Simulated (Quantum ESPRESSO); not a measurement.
# How volume moves the moments of Fe3Ge

Aim: follow moments and order energies of Fe3Ge with volume.

Calculated with Quantum ESPRESSO 7.5; PBE; plane waves with GBRV 1.5 PBE potentials, no spin-orbit coupling.

### Step 1. Starting point

It takes space group Pm-3m (No. 221, cubic). The conventional cell has a = 3.661 Å, b = 3.661 Å, c = 3.661 Å, α = 90.00°, β = 90.00°, γ = 90.00°. Fe has 4 Ge at 2.59 Å and 8 Fe at 2.59 Å nearest. Nearest to Ge lie 12 Fe at 2.59 Å. Farther neighbours are not listed.

The cell comes from Materials Project 2023-11-01, a database of computed structures, and need not be the stable phase.

### Step 2. Volume 0.92, ferro +++

All lengths scale alike; the factor is that of the volume. Atoms keep their fractional places. Seeded atoms are those given a starting moment.

pw.in

```
&CONTROL
  calculation = 'scf'
  prefix = 'pwscf'
  outdir = './tmp'
  pseudo_dir = './pseudo'
  disk_io = 'nowf'
  tprnfor = .true.
  tstress = .true.
/
&SYSTEM
  ibrav = 0
  nat = 4
  ntyp = 2
  ecutwfc = 40
  ecutrho = 280
  nbnd = 45
  occupations = 'smearing'
  smearing = 'fd'
  degauss = 0.00367493
  nspin = 2
  starting_magnetization(1) = 0.175
  starting_magnetization(2) = 0
/
&ELECTRONS
  conv_thr = 8d-09
  electron_maxstep = 150
  mixing_beta = 0.3
/
ATOMIC_SPECIES
Fe     55.8450 fe_pbe_v1.5.uspp.F.UPF
Ge     72.6300 ge_pbe_v1.4.uspp.F.UPF
CELL_PARAMETERS angstrom
   3.5601619041    0.0000000000    0.0000000000
   0.0000000000    3.5601619041    0.0000000000
   0.0000000000    0.0000000000    3.5601619041
ATOMIC_POSITIONS crystal
Fe      0.0000000000    0.5000000000    0.5000000000
Fe      0.5000000000    0.5000000000    0.0000000000
Fe      0.5000000000    0.0000000000    0.5000000000
Ge      0.0000000000    0.0000000000    0.0000000000
K_POINTS automatic
8 8 8 0 0 0
```

On the command line:

```
$ OMP_NUM_THREADS=1 mpirun -n 2 pw.x -nk 2 -in pw.in > pw.out
```

Output:

```text
Program PWSCF v.7.5 starts

     Message from routine setup:
     using ibrav=0 with symmetry is DISCOURAGED, use correct ibrav instead

     K-points division:     npool     =       2
     Subspace diagonalization in iterative solution of the eigenvalue problem:

     bravais-lattice index     =            0
     lattice parameter (alat)  =       6.7277  a.u.
     unit-cell volume          =     304.5130 (a.u.)^3
     number of atoms/cell      =            4
     number of atomic types    =            2
     number of electrons       =        62.00
     number of Kohn-Sham states=           45
     kinetic-energy cutoff     =      40.0000  Ry
     charge density cutoff     =     280.0000  Ry
     scf convergence threshold =      8.0E-09
     mixing beta               =       0.3000
     number of iterations used =            8  plain     mixing
     Exchange-correlation=  SLA  PW   PBX  PBC
                           (   1   4   3   4   0   0   0)

     celldm(1)=   6.727731  celldm(2)=   0.000000  celldm(3)=   0.000000
     celldm(4)=   0.000000  celldm(5)=   0.000000  celldm(6)=   0.000000

     crystal axes: (cart. coord. in units of alat)
               a(1) = (   1.000000   0.000000   0.000000 )
               a(2) = (   0.000000   1.000000   0.000000 )
               a(3) = (   0.000000   0.000000   1.000000 )

     reciprocal axes: (cart. coord. in units 2 pi/alat)
               b(1) = (  1.000000  0.000000  0.000000 )
               b(2) = (  0.000000  1.000000  0.000000 )
               b(3) = (  0.000000  0.000000  1.000000 )

     PseudoPot. # 1 for Fe read from file:
     fe_pbe_v1.5.uspp.F.UPF
     Pseudo is Ultrasoft + core correction, Zval = 16.0

     PseudoPot. # 2 for Ge read from file:
     ge_pbe_v1.4.uspp.F.UPF
     Pseudo is Ultrasoft + core correction, Zval = 14.0

     atomic species   valence    mass     pseudopotential
     Fe               16.00    55.84500     Fe( 1.00)
     Ge               14.00    72.63000     Ge( 1.00)

     Starting magnetic structure
     atomic species   magnetization
     Fe              0.175
     Ge              0.000

     48 Sym. Ops., with inversion, found

   Cartesian axes

     site n.     atom                  positions (alat units)
         1        Fe     tau(   1) = (   0.0000000   0.5000000   0.5000000  )
         2        Fe     tau(   2) = (   0.5000000   0.5000000   0.0000000  )
         3        Fe     tau(   3) = (   0.5000000   0.0000000   0.5000000  )
         4        Ge     tau(   4) = (   0.0000000   0.0000000   0.0000000  )

     number of k points=    35  Fermi-Dirac smearing, width (Ry)=  0.0037
                       cart. coord. in units 2pi/alat
        k(    1) = (   0.0000000   0.0000000   0.0000000), wk =   0.0019531
        k(    2) = (   0.0000000   0.0000000   0.1250000), wk =   0.0117188
        k(    3) = (   0.0000000   0.0000000   0.2500000), wk =   0.0117188
        k(    4) = (   0.0000000   0.0000000   0.3750000), wk =   0.0117188
        k(    5) = (   0.0000000   0.0000000  -0.5000000), wk =   0.0058594
        [... 30 further k-points ...]

     Dense  grid:    24111 G-vectors     FFT dimensions: (  36,  36,  36)

     Smooth grid:    10395 G-vectors     FFT dimensions: (  27,  27,  27)

     Check: negative core charge=   -0.000052
     Generating pointlists ...
     new r_m :   0.2917 (alat units)  1.9624 (a.u.) for type    1
     new r_m :   0.2917 (alat units)  1.9624 (a.u.) for type    2

     Initial potential from superposition of free atoms

     starting charge      58.9991, renormalised to      62.0000
     Starting wfcs are   48 randomized atomic wfcs

     Self-consistent Calculation

     iteration #  1     ecut=    40.00 Ry     beta= 0.30
     Davidson diagonalization with overlap
     ethr =  1.00E-02,  avg # of iterations =  3.5

     total energy              =    -964.29686616 Ry
     estimated scf accuracy    <       3.40456720 Ry

     total magnetization       =     6.10 Bohr mag/cell
     absolute magnetization    =     6.33 Bohr mag/cell

     iteration #  2     ecut=    40.00 Ry     beta= 0.30
     Davidson diagonalization with overlap
     ethr =  5.49E-03,  avg # of iterations =  2.0

     total energy              =    -964.64997260 Ry
     estimated scf accuracy    <       0.37069267 Ry

     total magnetization       =     6.33 Bohr mag/cell
     absolute magnetization    =     6.65 Bohr mag/cell

     [... further iterations left out ...]

     iteration # 10     ecut=    40.00 Ry     beta= 0.30
     Davidson diagonalization with overlap
     ethr =  1.28E-09,  avg # of iterations =  2.0

     total energy              =    -964.70803304 Ry
     estimated scf accuracy    <       0.00000008 Ry

     total magnetization       =     6.29 Bohr mag/cell
     absolute magnetization    =     6.74 Bohr mag/cell

     iteration # 11     ecut=    40.00 Ry     beta= 0.30
     Davidson diagonalization with overlap
     ethr =  1.22E-10,  avg # of iterations =  2.0

     Magnetic moment per site  (integrated on atomic sphere of radius R)
     atom   1 (R=0.292)  charge= 14.6260  magn=  2.1496
     atom   2 (R=0.292)  charge= 14.6260  magn=  2.1496
     atom   3 (R=0.292)  charge= 14.6260  magn=  2.1496
     atom   4 (R=0.292)  charge= 12.1270  magn= -0.1071

     End of self-consistent calculation

     [... lines left out ...]
     the Fermi energy is    19.3608 ev

!    total energy              =    -964.70803333 Ry
     estimated scf accuracy    <          5.4E-09 Ry
     smearing contrib. (-TS)   =      -0.00169601 Ry
     internal energy E=F+TS    =    -964.70633732 Ry

     The total energy is F=E-TS. E is the sum of the following terms:
     one-electron contribution =    -421.85352254 Ry
     hartree contribution      =     259.45783407 Ry
     xc contribution           =    -146.39607548 Ry
     ewald contribution        =    -655.91457337 Ry

     total magnetization       =     6.29 Bohr mag/cell
     absolute magnetization    =     6.74 Bohr mag/cell

     convergence has been achieved in  11 iterations

     Forces acting on atoms (cartesian axes, Ry/au):

     atom    1 type  1   force =     0.00000000    0.00000000    0.00000000
     atom    2 type  1   force =     0.00000000    0.00000000    0.00000000
     atom    3 type  1   force =     0.00000000    0.00000000    0.00000000
     atom    4 type  2   force =     0.00000000    0.00000000    0.00000000

     Total force =     0.000000     Total SCF correction =     0.000000

     Computing stress (Cartesian axis) and pressure

          total   stress  (Ry/bohr**3)                   (kbar)     P=      138.88
   0.00094407   0.00000000   0.00000000          138.88        0.00        0.00
   0.00000000   0.00094407   0.00000000            0.00      138.88        0.00
   0.00000000   0.00000000   0.00094407            0.00        0.00      138.88

=------------------------------------------------------------------------------=
   JOB DONE.
=------------------------------------------------------------------------------=
```

It took 31 s on 2 MPI ranks of Intel Xeon Platinum 8488C (Sapphire Rapids), shared host; peak memory 0.28 GiB.

Spin moment in the atom's sphere by atom:

| atom | spin moment in the atom's sphere (μB) |
| --- | --- |
| Fe1 | 2.15 |
| Fe2 | 2.15 |
| Fe3 | 2.15 |
| Ge4 | -0.11 |

This step gave:

```
smearing term TS       : 0.02308 eV
pressure               : 13.89 GPa
magnetization          : 6.291 μB
absolute magnetization : 6.736 μB
final state            : ferromagnetic
```

### Step 3. Volume 0.92, ferri ++-

pw.in

```
&CONTROL
  calculation = 'scf'
  prefix = 'pwscf'
  outdir = './tmp'
  pseudo_dir = './pseudo'
  disk_io = 'nowf'
  tprnfor = .true.
  tstress = .true.
/
&SYSTEM
  ibrav = 0
  nat = 4
  ntyp = 3
  ecutwfc = 40
  ecutrho = 280
  nbnd = 42
  occupations = 'smearing'
  smearing = 'fd'
  degauss = 0.00367493
  nspin = 2
  starting_magnetization(1) = 0.175
  starting_magnetization(2) = -0.175
  starting_magnetization(3) = 0
/
&ELECTRONS
  conv_thr = 8d-09
  electron_maxstep = 150
  mixing_beta = 0.3
/
ATOMIC_SPECIES
Fe1    55.8450 fe_pbe_v1.5.uspp.F.UPF
Fe2    55.8450 fe_pbe_v1.5.uspp.F.UPF
Ge     72.6300 ge_pbe_v1.4.uspp.F.UPF
CELL_PARAMETERS angstrom
   3.5601619041    0.0000000000    0.0000000000
   0.0000000000    3.5601619041    0.0000000000
   0.0000000000    0.0000000000    3.5601619041
ATOMIC_POSITIONS crystal
Fe1     0.0000000000    0.5000000000    0.5000000000
Fe1     0.5000000000    0.5000000000    0.0000000000
Fe2     0.5000000000    0.0000000000    0.5000000000
Ge      0.0000000000    0.0000000000    0.0000000000
K_POINTS automatic
8 8 8 0 0 0
```

Output:

```text
     [... lines left out ...]
Program PWSCF v.7.5 starts
     [... lines left out ...]
     number of atoms/cell      =            4
     [... lines left out ...]
     number of electrons       =        62.00
     number of Kohn-Sham states=           42
     kinetic-energy cutoff     =      40.0000  Ry
     charge density cutoff     =     280.0000  Ry
     scf convergence threshold =      8.0E-09
     [... lines left out ...]
     16 Sym. Ops., with inversion, found
     [... lines left out ...]
     number of k points=    75  Fermi-Dirac smearing, width (Ry)=  0.0037
     [... lines left out ...]
     iteration # 23     ecut=    40.00 Ry     beta= 0.30
     [... lines left out ...]
     Magnetic moment per site  (integrated on atomic sphere of radius R)
     atom   1 (R=0.292)  charge= 14.6225  magn=  1.8211
     atom   2 (R=0.292)  charge= 14.6225  magn=  1.8211
     atom   3 (R=0.292)  charge= 14.6279  magn= -1.7441
     atom   4 (R=0.292)  charge= 12.1236  magn= -0.0207
     [... lines left out ...]
     the Fermi energy is    19.1987 ev
!    total energy              =    -964.66289668 Ry
     estimated scf accuracy    <          9.0E-10 Ry
     smearing contrib. (-TS)   =      -0.00369635 Ry
     [... lines left out ...]
     total magnetization       =     1.88 Bohr mag/cell
     absolute magnetization    =     5.62 Bohr mag/cell
     convergence has been achieved in  23 iterations
     [... lines left out ...]
     Total force =     0.000000     Total SCF correction =     0.000000
     [... lines left out ...]
          total   stress  (Ry/bohr**3)                   (kbar)     P=      110.92
     [... lines left out ...]
```

The job ended after 1.8 min (2 MPI ranks; peak memory 0.35 GiB; 3.6 min of CPU time).

Spin moment in the atom's sphere by atom:

| atom | spin moment in the atom's sphere (μB) |
| --- | --- |
| Fe1 | 1.82 |
| Fe2 | 1.82 |
| Fe3 | -1.74 |
| Ge4 | -0.02 |

Numbers from this step:

```yaml
smearing_term_ts: 0.05029 eV
pressure: 11.09 GPa
magnetization: 1.879 μB
absolute_magnetization: 5.62 μB
final_state: ferrimagnetic
```

### Step 4. Volume 0.92, no spin polarisation

pw.in

```
&CONTROL
  calculation = 'scf'
  prefix = 'pwscf'
  outdir = './tmp'
  pseudo_dir = './pseudo'
  disk_io = 'nowf'
  tprnfor = .true.
  tstress = .true.
/
&SYSTEM
  ibrav = 0
  nat = 4
  ntyp = 2
  ecutwfc = 40
  ecutrho = 280
  nbnd = 41
  occupations = 'smearing'
  smearing = 'fd'
  degauss = 0.00367493
/
&ELECTRONS
  conv_thr = 8d-09
  electron_maxstep = 150
  mixing_beta = 0.3
/
ATOMIC_SPECIES
Fe     55.8450 fe_pbe_v1.5.uspp.F.UPF
Ge     72.6300 ge_pbe_v1.4.uspp.F.UPF
CELL_PARAMETERS angstrom
   3.5601619041    0.0000000000    0.0000000000
   0.0000000000    3.5601619041    0.0000000000
   0.0000000000    0.0000000000    3.5601619041
ATOMIC_POSITIONS crystal
Fe      0.0000000000    0.5000000000    0.5000000000
Fe      0.5000000000    0.5000000000    0.0000000000
Fe      0.5000000000    0.0000000000    0.5000000000
Ge      0.0000000000    0.0000000000    0.0000000000
K_POINTS automatic
8 8 8 0 0 0
```

Output:

```text
     [... lines left out ...]
Program PWSCF v.7.5 starts
     [... lines left out ...]
     number of atoms/cell      =            4
     [... lines left out ...]
     number of electrons       =        62.00
     number of Kohn-Sham states=           41
     kinetic-energy cutoff     =      40.0000  Ry
     charge density cutoff     =     280.0000  Ry
     scf convergence threshold =      8.0E-09
     [... lines left out ...]
     48 Sym. Ops., with inversion, found
     [... lines left out ...]
     number of k points=    35  Fermi-Dirac smearing, width (Ry)=  0.0037
     [... lines left out ...]
     iteration # 12     ecut=    40.00 Ry     beta= 0.30
     [... lines left out ...]
     the Fermi energy is    18.7804 ev
!    total energy              =    -964.62633627 Ry
     estimated scf accuracy    <          1.7E-10 Ry
     smearing contrib. (-TS)   =      -0.00672474 Ry
     [... lines left out ...]
     convergence has been achieved in  12 iterations
     [... lines left out ...]
     Total force =     0.000000     Total SCF correction =     0.000000
     [... lines left out ...]
          total   stress  (Ry/bohr**3)                   (kbar)     P=      -12.24
     [... lines left out ...]
```

Run time: 17 s. Hardware: 2 MPI ranks; peak memory 0.24 GiB.

This step gave:

```yaml
smearing_term_ts: 0.09149 eV
pressure: -1.224 GPa
final_state: non-magnetic (no spin polarisation)
```

### Step 5. Volume 1.08, ferro +++

pw.in, as its differences from that of step 4:

```diff
@@ -15,3 +15,3 @@
   ecutrho = 280
-  nbnd = 41
+  nbnd = 45
   occupations = 'smearing'
@@ -19,2 +19,5 @@
   degauss = 0.00367493
+  nspin = 2
+  starting_magnetization(1) = 0.175
+  starting_magnetization(2) = 0
 /
@@ -29,5 +32,5 @@
 CELL_PARAMETERS angstrom
-   3.5601619041    0.0000000000    0.0000000000
-   0.0000000000    3.5601619041    0.0000000000
-   0.0000000000    0.0000000000    3.5601619041
+   3.7556207052    0.0000000000    0.0000000000
+   0.0000000000    3.7556207052    0.0000000000
+   0.0000000000    0.0000000000    3.7556207052
 ATOMIC_POSITIONS crystal
```

Output:

```text
     [... lines left out ...]
Program PWSCF v.7.5 starts
     [... lines left out ...]
     number of atoms/cell      =            4
     [... lines left out ...]
     number of electrons       =        62.00
     number of Kohn-Sham states=           45
     kinetic-energy cutoff     =      40.0000  Ry
     charge density cutoff     =     280.0000  Ry
     scf convergence threshold =      8.0E-09
     [... lines left out ...]
     48 Sym. Ops., with inversion, found
     [... lines left out ...]
     number of k points=    35  Fermi-Dirac smearing, width (Ry)=  0.0037
     [... lines left out ...]
     iteration # 12     ecut=    40.00 Ry     beta= 0.30
     [... lines left out ...]
     Magnetic moment per site  (integrated on atomic sphere of radius R)
     atom   1 (R=0.292)  charge= 14.7180  magn=  2.5096
     atom   2 (R=0.292)  charge= 14.7180  magn=  2.5096
     atom   3 (R=0.292)  charge= 14.7180  magn=  2.5096
     atom   4 (R=0.292)  charge= 12.2965  magn= -0.1253
     [... lines left out ...]
     the Fermi energy is    16.0452 ev
!    total energy              =    -964.70420128 Ry
     estimated scf accuracy    <          2.7E-09 Ry
     smearing contrib. (-TS)   =      -0.00182974 Ry
     [... lines left out ...]
     total magnetization       =     7.26 Bohr mag/cell
     absolute magnetization    =     7.89 Bohr mag/cell
     convergence has been achieved in  12 iterations
     [... lines left out ...]
     Total force =     0.000000     Total SCF correction =     0.000000
     [... lines left out ...]
          total   stress  (Ry/bohr**3)                   (kbar)     P=     -112.70
     [... lines left out ...]
```

It took 39 s on 2 MPI ranks; peak memory 0.31 GiB.

Read from the output:

| Property | Result |
| --- | --- |
| smearing term TS | 0.02489 eV |
| pressure | -11.27 GPa |
| magnetization | 7.259 μB |
| absolute magnetization | 7.887 μB |
| final state | ferromagnetic |
| largest moment | 2.510 μB |

### Step 6. All points

The runs not shown differ from these in the moved quantity alone.

Ferrimagnetic means that a moment over 0.15 μB on a transition or rare-earth metal, induced ones included, opposes the net moment. States, by row:

| volume | ferro +++ | ferri ++- | no spin polarisation |
| --- | --- | --- | --- |
| 0.92 | ferromagnetic | ferrimagnetic | non-magnetic |
| 0.96 | ferromagnetic | ferrimagnetic | non-magnetic |
| 1 | ferromagnetic | ferrimagnetic | non-magnetic |
| 1.04 | ferromagnetic | ferrimagnetic | non-magnetic |
| 1.08 | ferromagnetic | ferrimagnetic | non-magnetic |

Largest site moment against volume:

| volume (factor) | ferro +++ (μB) | ferri ++- (μB) |
| --- | --- | --- |
| 0.9200 | 2.15 | 1.82 |
| 0.9600 | 2.22 | 2.08 |
| 1.0000 | 2.29 | 2.30 |
| 1.0400 | 2.40 | 2.46 |
| 1.0800 | 2.51 | 2.58 |

Energy less that of the parallel start against volume; values in meV a seeded atom:

| volume (factor) | ferri ++- | no spin polarisation |
| --- | --- | --- |
| 0.9200 | 205 | 371 |
| 0.9600 | 211 | 431 |
| 1.0000 | 210 | 490 |
| 1.0400 | 205 | 549 |
| 1.0800 | 200 | 609 |

The energy over the lowest by volume; values in meV an atom:

| volume (factor) | ferro +++ | ferri ++- | no spin polarisation |
| --- | --- | --- | --- |
| 0.9200 | 31.0 | 185 | 309 |
| 0.9600 | 2.88 | 161 | 326 |
| 1.0000 | 0 | 158 | 367 |
| 1.0400 | 15.6 | 169 | 427 |
| 1.0800 | 44.0 | 194 | 501 |

### Step 7. What came out

```
moment, parallel start       : 2.15 to 2.51 μB
states met from these starts : ferrimagnetic and ferromagnetic
```

In words: The moment of the parallel start goes from 2.15 μB at 0.92 to 2.51 μB at 1.08. The net moment of the cell goes from 6.29 to 7.26 μB. The radius of the spheres follows the nearest distance, so part of the change of the site moments is the spheres'. The largest moment of the start ferri ++- lies between 1.82 and 2.58 μB. The start ferri ++- lies over the parallel one at every finished point, by 200 to 211 meV a seeded atom.

[Logs and program files are shortened in this print: banners, set-up blocks, solver, clock and traceback lines can be left out without a mark of their own.]

[Logs are printed without paths, hosts, clocks, repeated set-up lines and the standing remarks that a program may print on its own settings, such as how far it seeks lower states.]

[Hosts, paths, dates, database ids (printed as entryN), source tags and the programs' standing remarks are cut or masked in the printed files.]

[Where a cell is said to come from a database of computed structures, the database is the Materials Project.]
